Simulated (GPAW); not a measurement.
# Cost against accuracy in the optics of BaTiO3, part 2 of 2

How far do the settings move the optical read-outs of BaTiO3? The cell comes from an older database entry, whose edges can differ from later determinations, mostly by under a per cent.

GPAW 26.7.0; DFT, PBE, plane-wave PAW (GPAW data sets), scalar-relativistic, RPA, optical limit.

So far, electronic dielectric constant ε∞, mean over x, y and z (by symmetry where fewer were run): step 4 (dielectric function, RPA) 5.85.

The database entry behind the starting cell differs from later determinations by our own check (c/a about 0.6 % short), so it need not match the best structure at ambient conditions.

## 8. Scissors of 1.6 eV

A scissors shift moves all empty bands up rigidly, as a cheap stand-in for the quasiparticle correction.

Input file df.py:

```python
from gpaw.response.df import DielectricFunction

df = DielectricFunction('full.gpw', frequencies={'type': 'nonlinear', 'domega0': 0.03, 'omega2': 8},
                        ecut=50,
                        eta=0.15,
                        nbands=51,
                        eshift=1.6,
                        txt='df.txt')
for direction in ['x', 'z']:
    df.get_dielectric_function(xc='RPA', direction=direction, filename=f'df_{direction}.csv')
```

Command:

```sh
OMP_NUM_THREADS=1 python df.py
```

Numbers of over 12 decimals in the logs are rounded to 6 here.

The log of the run:

```text
Using integrator: PointIntegrator
NonLinearFrequencyDescriptor(from 0.000 to 88.070 eV, 529 points)
Nonperiodic BCs:  [False False False]
Using integrator: PointIntegrator
NonLinearFrequencyDescriptor(from 0.000 to 88.070 eV, 529 points)
Nonperiodic BCs:  [False False False]

Calculating chi0 body with:
    Ground state adapter containing:
    Number of spins: 1
    Number of kpoints: 343
    Number of irreducible kpoints: 40
    Number of completely occupied states: 20
    Number of partially occupied states: 20

    Linear response parametrization:
    q_c: [0.0, 0.0, 0.0]
[...]
Calculating chi0 optical extensions with:
    Ground state adapter containing:
    Number of spins: 1
    Number of kpoints: 343
    Number of irreducible kpoints: 40
    Number of completely occupied states: 20
    Number of partially occupied states: 20

    Linear response parametrization:
    Number of frequency points: 529
    Planewave cutoff: 50.0
    Number of bands: 51
    Number of planewaves: 57
    Broadening (eta): 0.15
Integrating chi0 head and wings.

Symmetries of q_c:
    Direct symmetries (Uq -> q): 8
    Indirect symmetries (TUq -> q): 8
In total 16 allowed symmetries.

40 groups of equivalent kpoints. 88.338192% reduction.

Integral kind: spectral function wings
```

The job ended after 11 s (1 thread of Intel Xeon Platinum 8375C at 2.90GHz (Ice Lake), shared host; peak memory 0.37 GiB).

Read-outs, printed or worked out from the files:

* electronic dielectric constant ε∞, mean over x, y and z (by symmetry where fewer were run): 4.842

The runs together, line E ∥ x. Table of Im ε, E ∥ x by photon energy; read off at these points:

```tsv
photon energy (eV)	base run	scissors of 1.6 eV
0.00	0	0
0.50	0.0332	0.0117
1.00	0.0764	0.0245
1.50	0.155	0.0401
2.00	0.498	0.0611
2.50	1.37	0.0935
3.00	3.29	0.155
3.50	5.07	0.374
4.00	6.38	1.17
4.16	7.24	1.57
4.50	6.13	2.82
5.00	3.49	4.45
5.50	2.91	5.78
5.77	2.69	7.27
6.00	2.88	6.67
6.50	3.46	3.75
7.00	4.19	3.29
7.21	4.54	2.59
7.50	4.38	2.74
8.00	4.37	3.49
8.50	4.24	4.07
8.70	4.66	4.37
9.00	4.00	4.29
9.50	3.67	4.05
10.00	3.71	3.97
10.31	3.77	4.66
10.50	3.53	4.16
11.00	2.74	3.86
11.50	2.26	3.58
12.00	1.89	3.61
12.50	1.31	2.79
13.00	0.923	2.28
13.50	0.718	2.03
```

ε∞ goes from 5.85 to 4.84, at about the same cost with the bands' step included (this step alone took 11 s, against 11 s).

The most distinct maxima of the Im ε, E ∥ x (base run) lie at 4.16 and 8.70 eV, the highest at 4.16 eV. 

## 9. Scissors of 2 eV

df.py, as its differences from that of step 8:

```diff
@@ -6,3 +6,3 @@
                         nbands=51,
-                        eshift=1.6,
+                        eshift=2.0,
                         txt='df.txt')
```

Command:

```sh
OMP_NUM_THREADS=1 python df.py
```

The log of the run:

```text
Using integrator: PointIntegrator
NonLinearFrequencyDescriptor(from 0.000 to 88.070 eV, 529 points)
Nonperiodic BCs:  [False False False]
Using integrator: PointIntegrator
NonLinearFrequencyDescriptor(from 0.000 to 88.070 eV, 529 points)
Nonperiodic BCs:  [False False False]

Calculating chi0 body with:
    Ground state adapter containing:
    Number of spins: 1
    Number of kpoints: 343
    Number of irreducible kpoints: 40
    Number of completely occupied states: 20
    Number of partially occupied states: 20

    Linear response parametrization:
    q_c: [0.0, 0.0, 0.0]
[...]
Calculating chi0 optical extensions with:
    Ground state adapter containing:
    Number of spins: 1
    Number of kpoints: 343
    Number of irreducible kpoints: 40
    Number of completely occupied states: 20
    Number of partially occupied states: 20

    Linear response parametrization:
    Number of frequency points: 529
    Planewave cutoff: 50.0
    Number of bands: 51
    Number of planewaves: 57
    Broadening (eta): 0.15
Integrating chi0 head and wings.

Symmetries of q_c:
    Direct symmetries (Uq -> q): 8
    Indirect symmetries (TUq -> q): 8
In total 16 allowed symmetries.

40 groups of equivalent kpoints. 88.338192% reduction.

Integral kind: spectral function wings
```

Wall time 12 s (1 thread); peak memory 0.37 GiB.

Read-outs, printed or worked out from the files:

| Item | Value |
| --- | --- |
| electronic dielectric constant ε∞, mean over x, y and z (by symmetry where fewer were run) | 4.663 |

The runs together, line E ∥ x. Im ε, E ∥ x against photon energy; read off at these points:

```tsv
photon energy (eV)	base run	scissors of 2 eV
0.00	0	0
0.50	0.0332	0.00954
1.00	0.0764	0.0199
1.50	0.155	0.0321
2.00	0.498	0.0476
2.50	1.37	0.0697
3.00	3.29	0.105
3.50	5.07	0.179
4.00	6.38	0.520
4.16	7.24	0.836
4.50	6.13	1.39
5.00	3.49	3.31
5.50	2.91	5.10
6.00	2.88	6.42
6.18	3.35	7.27
6.50	3.46	6.17
7.00	4.19	3.52
7.21	4.54	3.72
7.50	4.38	2.94
8.00	4.37	2.89
8.50	4.24	3.46
8.70	4.66	3.33
9.00	4.00	4.20
9.50	3.67	4.37
10.00	3.71	4.37
10.50	3.53	4.25
10.66	3.27	4.65
11.00	2.74	4.01
11.50	2.26	3.68
12.00	1.89	3.72
12.50	1.31	3.55
13.00	0.923	2.75
13.50	0.718	2.28
```

ε∞ goes from 5.85 to 4.66, at about the same cost with the bands' step included (this step alone took 12 s, against 11 s).

## 10. Cost and result

Times include the step that made the bands; memory is that of the last step alone.

Times are for 1 thread of Intel Xeon Platinum 8375C at 2.90GHz (Ice Lake), shared host. The runs compared:

```tsv
no.	run	electronic dielectric constant ε∞, mean over x, y and z (by symmetry where fewer were run)	time	memory (GiB)
1	dielectric function, RPA	5.846	64 s	0.37
2	scissors of 0.4 eV	5.537	65 s	0.37
3	scissors of 0.8 eV	5.272	64 s	0.37
4	scissors of 1.2 eV	5.043	65 s	0.37
5	scissors of 1.6 eV	4.842	65 s	0.37
6	scissors of 2 eV	4.663	65 s	0.37
```

## 11. Summary of results

```
electronic dielectric constant ε∞, mean over x, y and z (by symmetry where fewer were run) (RPA) : 5.85
```

In words: ε∞ moves most in “scissors of 2 eV” (-20 %), “scissors of 1.6 eV” (-17 %) and “scissors of 1.2 eV” (-14 %). On the mesh the gap is 1.90 eV and the least direct gap 2.09 eV, so on this mesh the band edges lie at different points. Across the runs of step 10 the electronic dielectric constant ε∞, mean over x, y and z (by symmetry where fewer were run) runs from 4.66 (scissors of 2 eV) to 5.85 (dielectric function, RPA). Excitons and phonon-assisted transitions are missing; PBE gaps are as a rule too small, which pulls the onset down and ε∞ up. Spin-orbit coupling is left out although heavy atoms are present. In this version of GPAW the matrix elements of the optical limit are incomplete, which can lower ε − 1 by up to a tenth where first-row anions or d states rule, and shift it by more in d metals. In the base run the sum runs over mesh points 0.22 Å⁻¹ apart with no interpolation, so peaks are partly noise of the mesh and static values carry its error.

[Machine, clock and banner lines and Python warnings are left out of the logs.]

[Logs are printed without paths, hosts, clocks, repeated set-up lines and the standing remarks that a program may print on its own settings, such as how far it seeks lower states.]

[Hosts, paths, dates, database ids (printed as entryN), source tags and the programs' standing remarks are cut or masked in the printed files.]
